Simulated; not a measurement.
# ScAg (Pm-3m): from the cell to its phonons

Wanted: phonon frequencies of ScAg (Pm-3m) and what follows from them.

Program: an electronic-structure code. Level of theory: DFT PBEsol, scalar-relativistic, plane waves, PAW; PAW set soft_1. Results are calculated unless marked as measured.

## Step 1: The structure

The structure is cubic, space group Pm-3m (No. 221). Conventional cell: a = 3.412 Å, b = 3.412 Å, c = 3.412 Å, α = 90.00°, β = 90.00°, γ = 90.00°. Nearest to Sc lie 8 Ag at 2.95 Å. Nearest to Ag lie 8 Sc at 2.95 Å. Farther neighbours are not listed.

As a file:

```cif
data_structure
_symmetry_space_group_name_H-M 'Pm-3m'
_symmetry_Int_Tables_number 221
_cell_length_a 3.4120
_cell_length_b 3.4120
_cell_length_c 3.4120
_cell_angle_alpha 90.000
_cell_angle_beta 90.000
_cell_angle_gamma 90.000
_cell_volume 39.72
loop_
_atom_site_label
_atom_site_type_symbol
_atom_site_symmetry_multiplicity
_atom_site_Wyckoff_symbol
_atom_site_fract_x
_atom_site_fract_y
_atom_site_fract_z
_atom_site_occupancy
Sc1 Sc 1 b 0.50000 0.50000 0.50000 1
Ag1 Ag 1 a 0.00000 0.00000 0.00000 1
```

## Step 2: Relaxation

Harmonic phonons are second derivatives at a point where the forces vanish, and they are wanted at zero stress, so atoms and cell are relaxed first.

input.yaml

```yaml
crystal:
  lattice:
    - [3.412, 0.0, 0.0]
    - [0.0, 3.412, 0.0]
    - [0.0, 0.0, 3.412]
  atoms:
    - { symbol: Sc, position: [0.5, 0.5, 0.5] }
    - { symbol: Ag, position: [0.0, 0.0, 0.0] }
kpoints:
  mp_grid: { grid: [12, 12, 12] }
hamiltonian:
  xc: pbesol
  pseudopotentials: { kind: paw, paw: { folder: soft_1 }, xc_functional: pbe }
scf:
  occupations: { method: gaussian, width: 0.1 }
output:
  forces: true
  stress: true
  eigenvalues: true
relax:
  adjacent_minimum: "off"
  f_tol: 0.005
  max_steps: 80
  cell: { stress_tol: 0.05 }
```

Launch:

```bash
$ dft run input.yaml --threads 4 --pin off --max-ram 10240MiB --backend cpu --events-out ev --progress --plain --runs-dir out
```

Numbers of over 12 decimals in the logs are rounded to 6 here.

Log:

```text
Engine: dft, aarch64-unknown-linux-gnu
Pseudopotentials: kind: paw
Pseudopotential: Sc, paw, valence charge 11, recommended cutoff 420 eV (normal), soft_1/Sc.paw
Pseudopotential: Ag, paw, valence charge 19, recommended cutoff 420 eV (normal), soft_1/Ag.paw
Functional definition: PBEsol
  exchange = pbesol_x
  correlation = pbesol_c
Crystal: 2 atoms, lattice volume = 39.722 Å³
Basis set: ecut = 420 eV, 751 PW (Γ), exchange–correlation on 48×48×48 points (8 copies of the dense FFT grid, shifted against one another)
Bands: 19, of which v1, the nominal top of the filled ones, is band 15 counted from 1 (14 counted from 0)
Symmetry: 48 space group operations
Space group: Pm-3m (ITA 221), of the structure as read, at distance tolerance 3.4e-5 Å
k-points: 84 of 1728
Non-local potential: Sc, projectors of the file, l = 0: 3, l = 1: 2, l = 2: 3, l = 3: 1
Non-local potential: Ag, projectors of the file, l = 0: 3, l = 1: 2, l = 2: 2, l = 3: 1
PAW form: soft (Blöchl's): semilocal exchange-correlation on the pseudo side does not see the compensation charge
PAW frozen core: Sc, regenerated for the run's functional, and the local potential with it (the file was generated under x = pbe(κ = 0.804, μ = 0.219515), c = pbe(β = 0.066725))
PAW frozen core: Ag, regenerated for the run's functional, and the local potential with it (the file was generated under x = pbe(κ = 0.804, μ = 0.219515), c = pbe(β = 0.066725))
PAW one-centre angular grid: Sc, 590 points (default); XC on 64 Gauss nodes
PAW one-centre angular grid: Ag, 590 points (default); XC on 64 Gauss nodes
Initial density: superposition of atomic densities (chi_scale 0.1, normalization cell, long waves kept (reshape's long-wave potential 0.00 eV rms))
Initial wavefunctions: pseudopotential atomic-orbital guess
Functional: x = pbesol(κ = 0.804, μ = 0.123457), c = pbesol(β = 0.046)
SCF iter   1: F=—  HF=-9637.321268 eV  |F-HF|=—  |Δ(HF+E_count)|=         —  Δρ=1.98e-1  dr2=2.30e1  ethr=3.10e-3  ⟨swp⟩=4.1  Hψ=5868  notcnv=0
preconditioner: auto → none  [metal: Δε(μ)=0.015 eV  Ē_g=3.791 eV  σ=0.100 eV  W_gap=0.08  n_scr=6 (ndim 8)  ℏωp=22.0 eV  f_vac=0.000  D(μ)=3.71/eV (n_scr^D=32)  sad-step TF]
SCF iter   2: F=—  HF=-9635.741496 eV  |F-HF|=—  |Δ(HF+E_count)|=    1.58e0  Δρ=1.22e-1  dr2=9.77e0  ethr=3.10e-3  ⟨swp⟩=2.0  Hψ=3159  notcnv=0
SCF iter   3: F=—  HF=-9634.540091 eV  |F-HF|=—  |Δ(HF+E_count)|=    1.20e0  Δρ=4.70e-2  dr2=1.30e0  ethr=3.10e-3  ⟨swp⟩=2.6  Hψ=2703  notcnv=0
SCF iter   4: F=—  HF=-9634.314478 eV  |F-HF|=—  |Δ(HF+E_count)|=   2.26e-1  Δρ=1.39e-2  dr2=1.43e-1  ethr=3.10e-3  ⟨swp⟩=2.0  Hψ=2585  notcnv=0  defer=1
SCF iter   5: F=—  HF=-9634.288240 eV  |F-HF|=—  |Δ(HF+E_count)|=   2.62e-2  Δρ=1.06e-3  dr2=3.99e-4  ethr=4.76e-4  ⟨swp⟩=2.0  Hψ=2518  notcnv=0  defer=1
SCF iter   6: F=—  HF=-9634.288223 eV  |F-HF|=—  |Δ(HF+E_count)|=   1.64e-5  Δρ=2.90e-4  dr2=7.51e-5  ethr=1.33e-6  ⟨swp⟩=2.7  Hψ=3140  notcnv=0  defer=1
SCF iter   7: F=—  HF=-9634.288202 eV  |F-HF|=—  |Δ(HF+E_count)|=   2.16e-5  Δρ=4.91e-5  dr2=1.44e-6  ethr=2.50e-7  ⟨swp⟩=2.1  Hψ=1926  notcnv=0  defer=1
SCF iter   8: F=—  HF=-9634.288201 eV  |F-HF|=—  |Δ(HF+E_count)|=   2.17e-7  Δρ=1.60e-5  dr2=1.79e-7  ethr=3.33e-10  ⟨swp⟩=5.0  Hψ=6591  notcnv=0
SCF iter   9: F=-9634.288201 eV  HF=-9634.288201 eV  |F-HF|=5.39e-9  |Δ(HF+E_count)|=   3.86e-8  Δρ=2.95e-6  dr2=5.90e-9  ethr=3.33e-10  ⟨swp⟩=4.0  Hψ=4716  notcnv=0
SCF 1 converged in 9 iterations: F = -9634.288201 eV  dr2 = 5.90e-9
  greatest PAW one-centre occupation: 1.002 electrons in one spin orbital (limit 2), on the Ag atom at site 1 (counted from 0), in its partial waves of l = 0
relax step   1: F+E_penalty+E_count = -9634.28820140 eV  Δ(F+E_penalty+E_count) = +0.000e0 eV  max|allowed force component| = 9.368e-30 eV/Å  Δτ_max = 0.0000 Å  P = -2.314 GPa  Ω = 39.722 Å³  (9 SCF iters, dr2 threshold 1.00e-7 eV, accepted)
Crystal: 2 atoms, lattice volume = 37.754 Å³
Basis set: ecut = 420 eV, 739 PW (Γ), exchange–correlation on 48×48×48 points (8 copies of the dense FFT grid, shifted against one another)
Initial density: handed on by an earlier stage of this run
Initial wavefunctions: those handed on with the density
iter 1 solved again at ethr=2.05e-4 eV; its pass at ethr=3.10e-3 eV (dr2=6.14e-2 eV) is discarded
SCF iter   1: F=—  HF=-9634.303236 eV  |F-HF|=—  |Δ(HF+E_count)|=         —  Δρ=9.97e-3  dr2=6.21e-2  ethr=2.05e-4  ⟨swp⟩=1.0  Hψ=8156  notcnv=0
preconditioner: auto → none  [metal: Δε(μ)=0.008 eV  Ē_g=5.819 eV  σ=0.100 eV  W_gap=0.04  n_scr=6 (ndim 8)  ℏωp=22.6 eV  f_vac=0.000  D(μ)=1.17/eV (n_scr^D=6)]
SCF iter   2: F=—  HF=-9634.290339 eV  |F-HF|=—  |Δ(HF+E_count)|=   1.29e-2  Δρ=2.38e-3  dr2=2.01e-3  ethr=2.05e-4  ⟨swp⟩=2.0  Hψ=2272  notcnv=0
SCF iter   3: F=—  HF=-9634.289688 eV  |F-HF|=—  |Δ(HF+E_count)|=   6.51e-4  Δρ=7.22e-4  dr2=2.27e-4  ethr=6.71e-6  ⟨swp⟩=2.4  Hψ=3104  notcnv=0
SCF iter   4: F=—  HF=-9634.289637 eV  |F-HF|=—  |Δ(HF+E_count)|=   5.08e-5  Δρ=1.48e-4  dr2=3.97e-6  ethr=7.58e-7  ⟨swp⟩=2.1  Hψ=2159  notcnv=0
SCF iter   5: F=—  HF=-9634.289628 eV  |F-HF|=—  |Δ(HF+E_count)|=   8.66e-6  Δρ=2.15e-5  dr2=1.66e-7  ethr=1.32e-8  ⟨swp⟩=2.4  Hψ=2718  notcnv=0
SCF iter   6: F=-9634.289628 eV  HF=-9634.289628 eV  |F-HF|=2.29e-10  |Δ(HF+E_count)|=   4.30e-8  Δρ=9.53e-7  dr2=3.84e-10  ethr=5.53e-10  ⟨swp⟩=2.6  Hψ=5001  notcnv=0
SCF 2 converged in 6 iterations: F = -9634.289628 eV  dr2 = 3.84e-10
relax step   2: F+E_penalty+E_count = -9634.28962819 eV  Δ(F+E_penalty+E_count) = -1.427e-3 eV  max|allowed force component| = 2.590e-29 eV/Å  Δτ_max = 0.0000 Å  P = +2.372 GPa  Ω = 37.754 Å³  energy of the carried Pulay correction = +4.322e-4 eV  (6 SCF iters, dr2 threshold 2.00e-7 eV, accepted)
Crystal: 2 atoms, lattice volume = 38.725 Å³
iter 1 solved again at ethr=4.90e-5 eV; its pass at ethr=3.10e-3 eV (dr2=1.47e-2 eV) is discarded
SCF iter   1: F=—  HF=-9634.299670 eV  |F-HF|=—  |Δ(HF+E_count)|=         —  Δρ=4.88e-3  dr2=1.54e-2  ethr=4.90e-5  ⟨swp⟩=1.0  Hψ=8031  notcnv=0
preconditioner: auto → none  [metal: Δε(μ)=0.084 eV  Ē_g=5.990 eV  σ=0.100 eV  W_gap=0.42  n_scr=6 (ndim 8)  ℏωp=22.3 eV  f_vac=0.000  D(μ)=1.01/eV (n_scr^D=6)]
SCF iter   2: F=—  HF=-9634.296273 eV  |F-HF|=—  |Δ(HF+E_count)|=   3.40e-3  Δρ=1.24e-3  dr2=3.75e-4  ethr=4.90e-5  ⟨swp⟩=2.0  Hψ=2166  notcnv=0
SCF iter   3: F=—  HF=-9634.296126 eV  |F-HF|=—  |Δ(HF+E_count)|=   1.47e-4  Δρ=3.75e-4  dr2=5.56e-5  ethr=1.25e-6  ⟨swp⟩=2.3  Hψ=2741  notcnv=0
SCF iter   4: F=—  HF=-9634.296107 eV  |F-HF|=—  |Δ(HF+E_count)|=   1.88e-5  Δρ=7.83e-5  dr2=1.04e-6  ethr=1.85e-7  ⟨swp⟩=2.1  Hψ=2170  notcnv=0
iter 5 did not close the SCF: its close was put off for the readings that it lacked (scf_convergence_deferred on its scf_iter line)
SCF iter   5: F=-9634.296108 eV  HF=-9634.296108 eV  |F-HF|=1.68e-8  |Δ(HF+E_count)|=   3.00e-7  Δρ=1.07e-5  dr2=3.24e-8  ethr=3.48e-9  ⟨swp⟩=2.9  Hψ=2862  notcnv=0
SCF iter   6: F=-9634.296108 eV  HF=-9634.296108 eV  |F-HF|=4.55e-11  |Δ(HF+E_count)|=   1.98e-8  Δρ=6.63e-7  dr2=1.49e-10  ethr=1.08e-10  ⟨swp⟩=2.0  Hψ=4772  notcnv=0
SCF 3 converged in 6 iterations: F = -9634.296108 eV  dr2 = 1.49e-10
relax step   3: F+E_penalty+E_count = -9634.29610757 eV  Δ(F+E_penalty+E_count) = -6.479e-3 eV  max|allowed force component| = 7.626e-30 eV/Å  Δτ_max = 0.0000 Å  P = -0.106 GPa  Ω = 38.725 Å³  energy of the carried Pulay correction = +2.162e-4 eV  (6 SCF iters, dr2 threshold 2.00e-7 eV, accepted)
[...]
relax step   4: F+E_penalty+E_count = -9634.29613190 eV  Δ(F+E_penalty+E_count) = -2.433e-5 eV  max|allowed force component| = 4.832e-30 eV/Å  Δτ_max = 0.0000 Å  P = -0.002 GPa  Ω = 38.681 Å³  energy of the carried Pulay correction = +2.258e-4 eV  (6 SCF iters, dr2 threshold 2.81e-8 eV, accepted)
Initial wavefunctions: pseudopotential atomic-orbital guess (no wavefunctions were taken with the density)
iter 1 solved again at ethr=2.53e-9 eV; its pass at ethr=3.10e-3 eV (dr2=7.58e-7 eV) is discarded
SCF iter   1: F=—  HF=-9634.295899 eV  |F-HF|=—  |Δ(HF+E_count)|=         —  Δρ=3.62e-5  dr2=9.66e-8  ethr=2.53e-9  ⟨swp⟩=3.1  Hψ=10644  notcnv=0
preconditioner: auto → none  [metal: Δε(μ)=0.051 eV  Ē_g=5.894 eV  σ=0.100 eV  W_gap=0.27  n_scr=6 (ndim 8)  ℏωp=22.3 eV  f_vac=0.000  D(μ)=1.04/eV (n_scr^D=6)]
SCF iter   2: F=—  HF=-9634.295898 eV  |F-HF|=—  |Δ(HF+E_count)|=   1.30e-6  Δρ=1.55e-5  dr2=1.97e-8  ethr=3.22e-10  ⟨swp⟩=2.0  Hψ=2765  notcnv=0
SCF iter   3: F=—  HF=-9634.295898 eV  |F-HF|=—  |Δ(HF+E_count)|=   1.98e-8  Δρ=5.54e-6  dr2=1.75e-9  ethr=6.58e-11  ⟨swp⟩=2.0  Hψ=2094  notcnv=0
SCF iter   4: F=—  HF=-9634.295898 eV  |F-HF|=—  |Δ(HF+E_count)|=   3.53e-9  Δρ=7.59e-7  dr2=4.94e-11  ethr=5.85e-12  ⟨swp⟩=2.0  Hψ=2774  notcnv=0
iter 5 did not close the SCF: its close was put off for the readings that it lacked (scf_convergence_deferred on its scf_iter line)
SCF iter   5: F=-9634.295898 eV  HF=-9634.295898 eV  |F-HF|=1.82e-12  |Δ(HF+E_count)|=  9.82e-11  Δρ=5.63e-8  dr2=1.47e-12  ethr=1.00e-12  ⟨swp⟩=1.0  Hψ=1596  notcnv=0
SCF iter   6: F=-9634.295898 eV  HF=-9634.295898 eV  |F-HF|=0.00e0  |Δ(HF+E_count)|=    0.00e0  Δρ=1.11e-8  dr2=2.02e-14  ethr=1.00e-12  ⟨swp⟩=3.0  Hψ=5537  notcnv=0
SCF 5 converged in 6 iterations: F = -9634.295898 eV  dr2 = 2.02e-14
relax step   5: F+E_penalty+E_count = -9634.29589801 eV  Δ(F+E_penalty+E_count) = +2.339e-4 eV  max|allowed force component| = 3.057e-30 eV/Å  Δτ_max = 0.0000 Å  P = +0.001 GPa  Ω = 38.681 Å³  stress off target by 1.14e-3 GPa  SCF on the basis re-selected at this cell (its energy is not comparable with the rows above)  (6 SCF iters)
basis re-selected at this cell: Δ(F+E_penalty+E_count) = +2.339e-4 eV, ΔP = +0.003 GPa vs the last step (what re-selecting the basis moved, of the pressure what is left beyond the Pulay correction that the steps carried, after the strain that the cell walked since its last selection, with what the two solves' SCF thresholds leave and, on support functions, any second-order correction that the steps lacked; it is no m [...]
SCF converged after 6 iterations
Free energy (F): -9634.295898 eV
Harris-Foulkes:  -9634.295898 eV  (|F-HF|=0.00e0)
Internal energy: -9634.290701 eV  (E = F + TS)
E sigma→0 (E₀):  -9634.293300 eV
Entropy (-TS):   -0.005197 eV (-2.598 meV/atom)
Fermi energy:    13.858533 eV
--- Per-component energies (eV) ---
  E_band       = -436.449918
  E_kinetic    = 673.198985
  E_local      = -3215.859137  (includes V_loc(G=0)·N_el)
  E_nonlocal   = 176.588237
  E_hartree    = 1453.216463
  E_xc         = -243.823159
  E_vxc        = -306.871473  (∫ρ·V_xc dr)
  E_paw        = -4853.007285  (= ΣΔE_a)
  E_vpaw       = -669.939877  (= ΣTr[D̂ρ^β])
  E_aug_tail   = 0.000417  (compensation charges beyond the density's cutoff)
  E_ewald      = -3625.056988
  E_core_change = 0.451765  (= ΣΔE_core)
  E_smearing   = -0.005197  (= −TS)
  E_closure    = 0.000000  (closes the sum)
  Σ components = -9634.295898   (vs F -9634.295898, Δ=0.00e0)
--- Forces (eV/Å), atoms counted from 1 ---
  atom   1  Sc     0.00000000     0.00000000     0.00000000
  atom   2  Ag     0.00000000    -0.00000000    -0.00000000
  max |Σ_I F_I| component: 5.46e-30 eV/Å
--- Stress (GPa, compression-positive) ---
        0.001137      -0.000000      -0.000000
       -0.000000       0.001137      -0.000000
       -0.000000      -0.000000       0.001137
  P = ⅓ Tr σ = 0.0011 GPa (0.011 kbar)
--- Band table (eV; the first three rows and the last of 84) ---
  k-point 0: bands = [... 11 lower, 9.1148, 9.1148, 9.1148, 14.4141, 14.4141, 16.6304, 16.6304, 16.6304]
  k-point 1: bands = [... 11 lower, 9.0991, 9.0991, 9.1231, 14.3822, 14.4115, 16.4524, 16.4524, 16.6133]
  k-point 2: bands = [... 11 lower, 9.0565, 9.0565, 9.1460, 14.2933, 14.3433, 16.0543, 16.0543, 16.5667]
  k-point 83: bands = [... 11 lower, 9.6967, 9.6967, 12.5551, 12.5551, 12.5551, 17.1687, 17.1687, 17.6238]
--- Relaxed structure (4 steps of the walk, 4 accepted, 1 SCFs on fresh bases) ---
  F+E_penalty+E_count = -9634.29589801 eV   max|allowed force component| = 3.057e-30 eV/Å   (the final SCF, on the basis selected at the relaxed cell)
  cell:  # Å, volume = 38.6813 Å³
    - [3.381950, 0, 0]
    - [0, 3.381950, 0]
    - [0, 0, 3.381950]
  atoms:
    - { symbol: Sc, position: [0.5, 0.5, 0.5] }
    - { symbol: Ag, position: [0, 0, 0] }
```

The job ended after 4 s (4 threads of Arm Neoverse V2, shared host; peak memory 0.39 GiB).

Relaxation path:

```csv
step,energy less that of the first step (eV),largest force component (eV/Å),pressure (GPa),volume (Å³)
1,0.0000,0.0000,-2.31,39.72
2,-0.0014,0.0000,2.37,37.75
3,-0.0079,0.0000,-0.11,38.73
4,-0.0079,0.0000,0.00,38.68
5*,-0.0077,0.0000,0.00,38.68
```

Relaxation steps marked * repeat the geometry before them on a plane-wave basis chosen anew for their cell, so energy and pressure can jump there.

Forces are held to the 48 operations that the run works with; a distortion that breaks them can't arise in this run.

| conventional cell, symmetrised | before | after | change |
| --- | --- | --- | --- |
| a (Å) | 3.412 | 3.382 | -0.9 % |
| b (Å) | 3.412 | 3.382 | -0.9 % |
| c (Å) | 3.412 | 3.382 | -0.9 % |
| volume (Å³/atom) | 19.86 | 19.34 | -2.6 % |

The relaxed structure:

```xyz
2
Lattice="3.3820 0.0000 0.0000 0.0000 3.3820 0.0000 0.0000 0.0000 3.3820" Properties=species:S:1:pos:R:3 pbc="T T T"
Sc    1.6910    1.6910    1.6910
Ag    0.0000    0.0000    0.0000
```

Numbers from this step:

- pressure: 0.001137 GPa
- volume per atom: 19.34 Å³
- gap on the k-mesh: 0 eV

In this step the volume went from 19.86 to 19.34 Å³/atom.

## Step 3: Relaxing to small forces for the phonons

Phonons need a cell at rest on their own settings, so the relaxation is repeated with tight tolerances on forces and stress, using the mesh and the filling of the phonon run that follows.

input.yaml, the sections that differ from step 2:

```yaml
crystal:
  lattice:
    - [3.3819500967, 0.0, 0.0]
    - [0.0, 3.3819500967, 0.0]
    - [0.0, 0.0, 3.3819500967]
  atoms:
    - { symbol: Sc, position: [0.5, 0.5, 0.5] }
    - { symbol: Ag, position: [0.0, 0.0, 0.0] }
scf:
  occupations: { method: methfessel_paxton, width: 0.2 }
output:
  forces: true
  stress: true
  eigenvalues: true
  write_density: true
  write_potential: true
  elf: true
  volumetric_format: npy
relax:
  adjacent_minimum: "off"
  f_tol: 0.001
  max_steps: 60
  cell: { stress_tol: 0.01 }
# kpoints, hamiltonian: as in step 2
```

Log:

```text
[...]
Crystal: 2 atoms, lattice volume = 38.681 Å³
Basis set: ecut = 420 eV, 739 PW (Γ), exchange–correlation on 48×48×48 points (8 copies of the dense FFT grid, shifted against one another)
Bands: 19, of which v1, the nominal top of the filled ones, is band 15 counted from 1 (14 counted from 0)
Symmetry: 48 space group operations
[...]
k-points: 84 of 1728
[...]
k-point 83: bands = [... 11 lower, 9.7002, 9.7002, 12.5548, 12.5548, 12.5548, 17.1646, 17.1646, 17.6287]
--- Relaxed structure (3 steps of the walk, 3 accepted, 1 SCFs on fresh bases) ---
[...]
cell:  # Å, volume = 38.6754 Å³
    - [3.381775, 0, 0]
    - [0, 3.381775, 0.0]
    - [0, 0.0, 3.381775]
  atoms:
    - { symbol: Sc, position: [0.5, 0.5, 0.5] }
    - { symbol: Ag, position: [0, 0, 0] }
[key lines of the parts left out:]
SCF converged after 4 iterations
Free energy (F): -9634.290556 eV
Fermi energy:    13.870241 eV
P = ⅓ Tr σ = -0.0002 GPa (-0.002 kbar)
```

Wall time 3.2 s (4 threads); peak memory 0.39 GiB.

Little changed from the start: no atom moved by 0.005 Å and no cell edge by 0.1 %.

This step gave:

| Property | Result |
| --- | --- |
| pressure | -1.57e-4 GPa |

ELF in the ac plane at fractional y = 0.000, with atoms of Ag within 0.2 Å of it. It is the smooth field of the valence electrons, not physical close to the nuclei.

Ten even steps from '0' (0.16) to '9' (0.89):
```
87542101221012457
65432111221112345
44321112222111234
32211122222211122
11111222222221111
00112222112222110
11122221001222211
12222210000122222
12222210000122222
11122221001222211
00112222112222110
11111222222221111
32211122222211122
44321112222111234
65432111221112345
87542101221012457
98643101111013468
```
Columns run along a (3.4 Å), rows up along c (3.4 Å). Atoms in or near the plane, at fractional coordinates: Ag at (0.00, 0.00).

Valence density in the ac plane at fractional y = 0.000, with atoms of Ag within 0.2 Å of it. It is the smooth field of the valence electrons, not physical close to the nuclei.

Ten steps, logarithmic in the rise over the least value, from '0' (0 e/Å³) to '9' (23 e/Å³):
```
99864210000124689
88753210000123578
66542100000012456
44321100000011234
22211000000001122
11100000000000011
00000000000000000
00000000000000000
00000000000000000
00000000000000000
11100000000000011
22211000000001122
44321100000011234
66542100000012456
88753210000123578
99864210000124689
99864210000124689
```
Columns run along a (3.4 Å), rows up along c (3.4 Å). Atoms in or near the plane, at fractional coordinates: Ag at (0.00, 0.00).

Electrostatic potential energy in the ac plane at fractional y = 0.000, with atoms of Ag within 0.2 Å of it. With pseudopotentials it is smooth inside the atoms' cores, unlike the true potential.

Ten even steps from '0' (-16 eV) to '9' (17 eV):
```
64101689999861014
21003799999973001
00025899999985200
11358899999988531
56788999999998876
88999999999999998
99999999999999999
99999999999999999
99999999999999999
99999999999999999
88999999999999998
56788999999998876
11358899999988531
00025899999985200
21003799999973001
64101689999861014
96201589999851026
```
Columns run along a (3.4 Å; values clipped at the 3rd and 97th percentile), rows up along c (3.4 Å). Atoms in or near the plane, at fractional coordinates: Ag at (0.00, 0.00).

The forces vanish by symmetry and the pressure is 0.000 GPa, within the tolerances set. The cell now holds 19.34 Å³/atom.

(Continued in part 2 of 2.)

[Logs are printed without paths, hosts, clocks, repeated set-up lines and the standing remarks that a program may print on its own settings, such as how far it seeks lower states.]

[Hosts, paths, dates, database ids (printed as entryN), source tags and the programs' standing remarks are cut or masked in the printed files.]
